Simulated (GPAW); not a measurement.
# Se: what the settings do to the optical spectrum

How far do the settings move the optical read-outs of Se?

Calculated with GPAW 26.7.0; DFT, PBE, plane-wave PAW (GPAW data sets), scalar-relativistic, RPA, optical limit.

## 1. The starting structure

It takes space group P3_221 (No. 154, trigonal). The conventional cell has a = 4.355 Å, b = 4.355 Å, c = 4.949 Å, α = 90.00°, β = 90.00°, γ = 120.00°. Nearest to Se lie 2 Se at 2.32 Å.

## 2. Ground state

First the ground state: is it a metal or has it a gap?

This step: DFT, PBE, plane-wave PAW (GPAW data sets), scalar-relativistic, ground state (GPAW 26.7.0).

The input, gs.py:

```python
from ase import Atoms
from ase.dft.bandgap import bandgap
from gpaw import GPAW, PW, FermiDirac

atoms = Atoms(['Se', 'Se', 'Se'],
              cell=[[4.355170000000, 0.000000000000, 0.000000000000],
                    [-2.177585000000, 3.771687857800, 0.000000000000],
                    [0.000000000000, 0.000000000000, 4.949450000000]],
              scaled_positions=[[0.783000000000, 0.783000000000, 0.500000000000],
                                [0.000000000000, 0.217000000000, 0.833333333333],
                                [0.217000000000, 0.000000000000, 0.166666666667]],
              pbc=[True, True, True])
atoms.calc = GPAW(mode=PW(450), xc='PBE', kpts={'size': (6, 6, 5), 'gamma': True},
                  occupations=FermiDirac(0.05), maxiter=150, txt='gs.txt')
print('energy (eV)', atoms.get_potential_energy())
print('Fermi level (eV)', atoms.calc.get_fermi_level())
print('valence electrons', atoms.calc.get_number_of_electrons())
print('gap (eV)', bandgap(atoms.calc, output=None)[0])
print('direct gap (eV)', bandgap(atoms.calc, direct=True, output=None)[0])
atoms.calc.write('gs.gpw')
```

Launch:

```console
> OMP_NUM_THREADS=1 python gs.py
```

Numbers of over 12 decimals in the logs are rounded to 6 here.

The program printed:

```text
__  _  _
 | _ |_)|_||  |
 |__||  | ||/\| - 26.7.0

Versions:
  Python: 3.12.14
  ASE:    3.29.0
  Numpy:  2.5.5
  Scipy:  1.18.1
  Libxc:  7.0.0

Input parameters:
  mode=PW(ecut=450.000000),
  kpts=MonkhorstPack(size=(6, 6, 5), gamma=True),
  maxiter=150,
  occupations=Occupations(name='fermi-dirac', width=0.05, fixmagmom=False),
  xc=XC(name='PBE')

Diagonalizing LCAO Hamiltonian
Converting LCAO to pw mode

       Se
[...]
|         10 |         6.623 |     0.000 |
|         11 |         7.016 |     0.000 |

Gap: 1.440 eV
Transition (v -> c):
  (s=0, k=51, n=8, [0.50, 0.33, 0.40]) -> (s=0, k=38, n=9, [0.33, 0.33, 0.40])
Direct/indirect transitions are different
Direct gap: 1.460 eV
Transition at: (s=0, k=38, n=8, [0.33, 0.33, 0.40])

--- standard output ---
energy (eV) -10.316338
Fermi level (eV) 5.197966
valence electrons 18.0
gap (eV) 1.440093
direct gap (eV) 1.459575
[key lines of the parts left out:]
Converged in 9 steps
Free energy:     -10.316338
dipole moment: (-8.017607, -13.886902, 0.000055)  # |e|*Ang
```

Elapsed: 16 s, on 1 thread of Arm Neoverse V2, shared host; peak memory 0.17 GiB.

Numbers from this step:

```
energy                 : -10.32 eV
Fermi energy           : 5.198 eV
gap on the k-mesh      : 1.440 eV
direct gap on the mesh : 1.460 eV
electrons              : 18
```

There is a gap, 1.44 eV on this mesh (points off the mesh can give less), so no carriers' term is needed.

## 3. Bands for the response

At the fixed density, many empty bands are solved on the mesh of the response, since the spectrum sums over them.

This step: DFT, PBE, plane-wave PAW (GPAW data sets), scalar-relativistic, bands at fixed density (GPAW 26.7.0).

The input, nscf.py:

```python
from ase.dft.bandgap import bandgap
from gpaw import GPAW, FermiDirac

calc = GPAW('gs.gpw').fixed_density(kpts={'size': (12, 12, 12), 'gamma': True}, nbands=54, convergence={'bands': 48},
                                    occupations=FermiDirac(0.001), txt='nscf.txt')
print('gap (eV)', bandgap(calc, output=None)[0])
print('direct gap (eV)', bandgap(calc, direct=True, output=None)[0])
print('top band over the Fermi level (eV)', min(calc.get_eigenvalues(kpt=k)[47] for k in range(len(calc.get_ibz_k_points()))) - calc.get_fermi_level())
calc.write('full.gpw', mode='all')
```

Launch:

```console
> OMP_NUM_THREADS=1 python nscf.py
```

The program printed:

```text
Diagonalizing LCAO Hamiltonian
Converting LCAO to pw mode
convergence criteria:
- Maximum integral of absolute [eigenst]ate change: 4e-08 eV^2 / valence electron
maximum number of iterations: 150

SCF iterations
|iter     |      energy | eigst |  dens |
|iter:   1||             | +3.74 |       |
|iter:   2||             | +2.47 |       |
|iter:   3||             | +1.48 |       |
[...]
|iter:  12||             | -6.52 |       |
|iter:  13||             | -7.11 |       |
|iter:  14||             | -7.57c|       |
SCF steps: 14
  __  _  _
 | _ |_)|_||  |
 |__||  | ||/\| - 26.7.0

Versions:
  Python: 3.12.14
  ASE:    3.29.0
  Numpy:  2.5.5
  Scipy:  1.18.1
  Libxc:  7.0.0

Input parameters:
  mode=PW(ecut=450.000000),
  convergence={'bands': 48},
  gpts=array([24, 24, 25]),
  kpts=MonkhorstPack(size=(12, 12, 12), gamma=True),
  maxiter=150,
  nbands=54,
  occupations=Occupations(name='fermi-dirac', width=0.001, fixmagmom=False),
  parallel={},
  xc=XC(name='PBE')

--- standard output ---
gap (eV) 0.962876
direct gap (eV) 1.187398
top band over the Fermi level (eV) 28.130360
```

It took 15 min on 1 thread; peak memory 1 GiB.

This step gave:

| Quantity | Value |
| --- | --- |
| gap on the k-mesh | 0.9629 eV |
| direct gap on the mesh | 1.187 eV |

## 4. Dielectric function, RPA

Local fields let the induced charge screen the field inside the cell, which as a rule lowers ε, most along directions where the density is uneven.

This step: DFT, PBE, plane-wave PAW (GPAW data sets), scalar-relativistic, RPA, optical limit (GPAW 26.7.0).

The input, df.py:

```python
from gpaw.response.df import DielectricFunction

df = DielectricFunction('full.gpw', frequencies={'type': 'nonlinear', 'domega0': 0.03, 'omega2': 8},
                        ecut=50,
                        eta=0.2,
                        nbands=48,
                        txt='df.txt')
for direction in ['x', 'z']:
    df.get_dielectric_function(xc='RPA', direction=direction, filename=f'df_{direction}.csv')
```

Launch:

```console
> OMP_NUM_THREADS=1 python df.py
```

The program printed:

```text
Using integrator: PointIntegrator
NonLinearFrequencyDescriptor(from 0.000 to 47.973 eV, 460 points)
Nonperiodic BCs:  [False False False]
Using integrator: PointIntegrator
NonLinearFrequencyDescriptor(from 0.000 to 47.973 eV, 460 points)
Nonperiodic BCs:  [False False False]

Calculating chi0 body with:
    Ground state adapter containing:
    Number of spins: 1
    Number of kpoints: 1728
    Number of irreducible kpoints: 476
    Number of completely occupied states: 9
    Number of partially occupied states: 9

    Linear response parametrization:
    q_c: [0.0, 0.0, 0.0]
[...]
Calculating chi0 optical extensions with:
    Ground state adapter containing:
    Number of spins: 1
    Number of kpoints: 1728
    Number of irreducible kpoints: 476
    Number of completely occupied states: 9
    Number of partially occupied states: 9

    Linear response parametrization:
    Number of frequency points: 460
    Planewave cutoff: 50.0
    Number of bands: 48
    Number of planewaves: 71
    Broadening (eta): 0.2
Integrating chi0 head and wings.

Symmetries of q_c:
    Direct symmetries (Uq -> q): 2
    Indirect symmetries (TUq -> q): 2
In total 4 allowed symmetries.

476 groups of equivalent kpoints. 72.453704% reduction.

Integral kind: spectral function wings
```

Wall time 90 s (1 thread); peak memory 0.35 GiB.

Numbers from this step:

```
electronic dielectric constant ε∞, mean over x, y and z (by symmetry where fewer were run) : 9.629
```

Sum at mesh points, not converged in k; values under the direct gap are tails of Lorentzian lines. Table of Im ε by photon energy; read off at these points:

```
photon energy (eV)  E ∥ x  E ∥ z
              0.00      0      0
              0.50  0.224  0.317
              1.00  0.919  0.973
              1.50   3.44   4.03
              2.00   3.73   6.56
              2.50   5.22   13.6
              3.00   7.89   21.6
              3.10   7.94   22.0
              3.14   7.93   22.0
              3.50   7.34   18.5
              4.00   6.23   12.2
              4.50   4.59   6.97
              5.00   2.81   4.33
              5.50   2.39   4.14
              6.00   1.75   3.77
              6.50   1.70   4.73
              7.00   1.97   5.83
              7.50   2.25   7.02
              8.00   2.90   5.89
              8.50   3.10   4.67
              9.00   2.83   3.69
              9.50   3.17   2.40
             10.00   3.89   1.42
             10.50   3.36   1.34
             11.00   3.49   1.32
             11.50   3.14   1.26
             12.00   2.80   1.05
             12.50   2.59  0.899
             13.00   2.20  0.792
             13.50   1.78  0.731
             14.00   1.55  0.708
             14.50   1.25  0.578
             15.00   1.09  0.521
             15.50  0.996  0.500
             16.00  0.909  0.475
             16.50  0.805  0.478
             17.00  0.712  0.463
             17.50  0.645  0.421
             18.00  0.619  0.417
             18.50  0.642  0.434
             19.00  0.632  0.426
             19.50  0.575  0.397
             20.00  0.551  0.414
             20.50  0.486  0.370
             21.00  0.446  0.336
             21.50  0.430  0.308
             22.00  0.404  0.271
             22.50  0.363  0.250
             23.00  0.323  0.235
             23.50  0.311  0.220
             24.00  0.300  0.206
             24.50  0.289  0.193
```

## 5. Fewer bands

Transitions reach only as high as the empty bands summed, and the bands left out also lower the static response.

Edit df.py of step 4 so:

```diff
@@ -5,5 +5,5 @@
                         eta=0.2,
-                        nbands=48,
+                        nbands=22,
                         txt='df.txt')
-for direction in ['x', 'z']:
+for direction in ['x']:
     df.get_dielectric_function(xc='RPA', direction=direction, filename=f'df_{direction}.csv')
```

Launch:

```console
> OMP_NUM_THREADS=1 python df.py
```

The program printed:

```text
Using integrator: PointIntegrator
NonLinearFrequencyDescriptor(from 0.000 to 31.069 eV, 398 points)
Nonperiodic BCs:  [False False False]
Using integrator: PointIntegrator
NonLinearFrequencyDescriptor(from 0.000 to 31.069 eV, 398 points)
Nonperiodic BCs:  [False False False]

Calculating chi0 body with:
    Ground state adapter containing:
    Number of spins: 1
    Number of kpoints: 1728
    Number of irreducible kpoints: 476
    Number of completely occupied states: 9
    Number of partially occupied states: 9

    Linear response parametrization:
    q_c: [0.0, 0.0, 0.0]
[...]
Calculating chi0 optical extensions with:
    Ground state adapter containing:
    Number of spins: 1
    Number of kpoints: 1728
    Number of irreducible kpoints: 476
    Number of completely occupied states: 9
    Number of partially occupied states: 9

    Linear response parametrization:
    Number of frequency points: 398
    Planewave cutoff: 50.0
    Number of bands: 22
    Number of planewaves: 71
    Broadening (eta): 0.2
Integrating chi0 head and wings.

Symmetries of q_c:
    Direct symmetries (Uq -> q): 2
    Indirect symmetries (TUq -> q): 2
In total 4 allowed symmetries.

476 groups of equivalent kpoints. 72.453704% reduction.

Integral kind: spectral function wings
```

Wall time 39 s (1 thread); peak memory 0.33 GiB.

This step gave:

* electronic dielectric constant ε∞ along x: 7.778

The runs together. Table of Im ε by photon energy; read off at these points:

```
photon energy (eV)  base run  fewer bands
              0.00         0            0
              0.50     0.224        0.222
              1.00     0.919        0.912
              1.50      3.44         3.41
              2.00      3.73         3.72
              2.50      5.22         5.19
              3.00      7.89         7.85
              3.10      7.94         7.88
              3.50      7.34         7.27
              4.00      6.23         6.17
              4.50      4.59         4.52
              5.00      2.81         2.77
              5.50      2.39         2.34
              6.00      1.75         1.71
              6.50      1.70         1.64
              7.00      1.97         1.87
              7.50      2.25         2.12
              8.00      2.90         2.75
              8.50      3.10         2.93
              9.00      2.83         2.68
              9.50      3.17         2.85
             10.00      3.89         3.58
             10.10      3.82         3.61
             10.50      3.36         3.30
             11.00      3.49         3.47
             11.50      3.14            -
             12.00      2.80            -
             12.50      2.59            -
             13.00      2.20            -
             13.50      1.78            -
             14.00      1.55            -
             14.50      1.25            -
             15.00      1.09            -
             15.50     0.996            -
             16.00     0.909            -
             16.50     0.805            -
             17.00     0.712            -
             17.50     0.645            -
             18.00     0.619            -
             18.50     0.642            -
             19.00     0.632            -
             19.50     0.575            -
             20.00     0.551            -
             20.50     0.486            -
             21.00     0.446            -
             21.50     0.430            -
             22.00     0.404            -
             22.50     0.363            -
             23.00     0.323            -
             23.50     0.311            -
             24.00     0.300            -
             24.50     0.289            -
```

ε∞ along x goes from 7.86 to 7.78, at about the same cost with the bands' step included (this step alone took 39 s, against 90 s). The two runs hold different numbers of directions, so their times don't compare closely.

## 6. ALDA kernel

The adiabatic LDA kernel adds short-range exchange and correlation to the response; in crystals it binds no excitons.

This step: DFT, PBE, plane-wave PAW (GPAW data sets), scalar-relativistic, linear-response TDDFT with the ALDA kernel, optical limit (GPAW 26.7.0).

The input, df.py:

```python
from gpaw.response.df import DielectricFunction

df = DielectricFunction('full.gpw', frequencies={'type': 'nonlinear', 'domega0': 0.03, 'omega2': 8},
                        ecut=50,
                        eta=0.2,
                        nbands=48,
                        txt='df.txt')
for direction in ['x']:
    df.get_dielectric_function(xc='ALDA', direction=direction, filename=f'df_{direction}.csv')
```

Launch:

```console
> OMP_NUM_THREADS=1 python df.py
```

The program printed:

```text
Using integrator: PointIntegrator
NonLinearFrequencyDescriptor(from 0.000 to 47.973 eV, 460 points)
Nonperiodic BCs:  [False False False]
Using integrator: PointIntegrator
NonLinearFrequencyDescriptor(from 0.000 to 47.973 eV, 460 points)
Nonperiodic BCs:  [False False False]

Calculating chi0 body with:
    Ground state adapter containing:
    Number of spins: 1
    Number of kpoints: 1728
    Number of irreducible kpoints: 476
    Number of completely occupied states: 9
    Number of partially occupied states: 9

    Linear response parametrization:
    q_c: [0.0, 0.0, 0.0]
[...]
Calculating chi0 optical extensions with:
    Ground state adapter containing:
    Number of spins: 1
    Number of kpoints: 1728
    Number of irreducible kpoints: 476
    Number of completely occupied states: 9
    Number of partially occupied states: 9

    Linear response parametrization:
    Number of frequency points: 460
    Planewave cutoff: 50.0
    Number of bands: 48
    Number of planewaves: 71
    Broadening (eta): 0.2
Integrating chi0 head and wings.

Symmetries of q_c:
    Direct symmetries (Uq -> q): 2
    Indirect symmetries (TUq -> q): 2
In total 4 allowed symmetries.

476 groups of equivalent kpoints. 72.453704% reduction.

Integral kind: spectral function wings
```

Run time: 92 s. Hardware: 1 thread; peak memory 0.7 GiB.

This step gave:

```
electronic dielectric constant ε∞ along x : 8.218
main peak of Im epsilon, first axis       : 3.163 eV
```

The runs together. Table of Im ε by photon energy; read off at these points:

```
photon energy (eV)  base run  ALDA kernel
               0.0         0            0
               1.0     0.919        0.969
               2.0      3.73         3.93
               3.0      7.89         8.18
               3.2      7.91         8.24
               4.0      6.23         6.50
               5.0      2.81         2.86
               6.0      1.75         1.91
               7.0      1.97         2.22
               8.0      2.90         3.37
               9.0      2.83         3.26
              10.0      3.89         4.27
              11.0      3.49         3.74
              12.0      2.80         2.82
              13.0      2.20         2.08
              14.0      1.55         1.46
              15.0      1.09         1.04
              16.0     0.909        0.862
              17.0     0.712        0.682
              18.0     0.619        0.623
              19.0     0.632        0.613
              20.0     0.551        0.501
              21.0     0.446        0.397
              22.0     0.404        0.352
              23.0     0.323        0.286
              24.0     0.300        0.265
```

ε∞ along x goes from 7.86 to 8.22, at about the same cost with the bands' step included (this step alone took 92 s, against 90 s). The two runs hold different numbers of directions, so their times don't compare closely.

(Part 1 of 2 ends here.)

[Machine, clock and banner lines and Python warnings are left out of the logs.]

[Logs are printed without paths, hosts, clocks, repeated set-up lines and the standing remarks that a program may print on its own settings, such as how far it seeks lower states.]

[Hosts, paths, dates, database ids (printed as entryN), source tags and the programs' standing remarks are cut or masked in the printed files.]
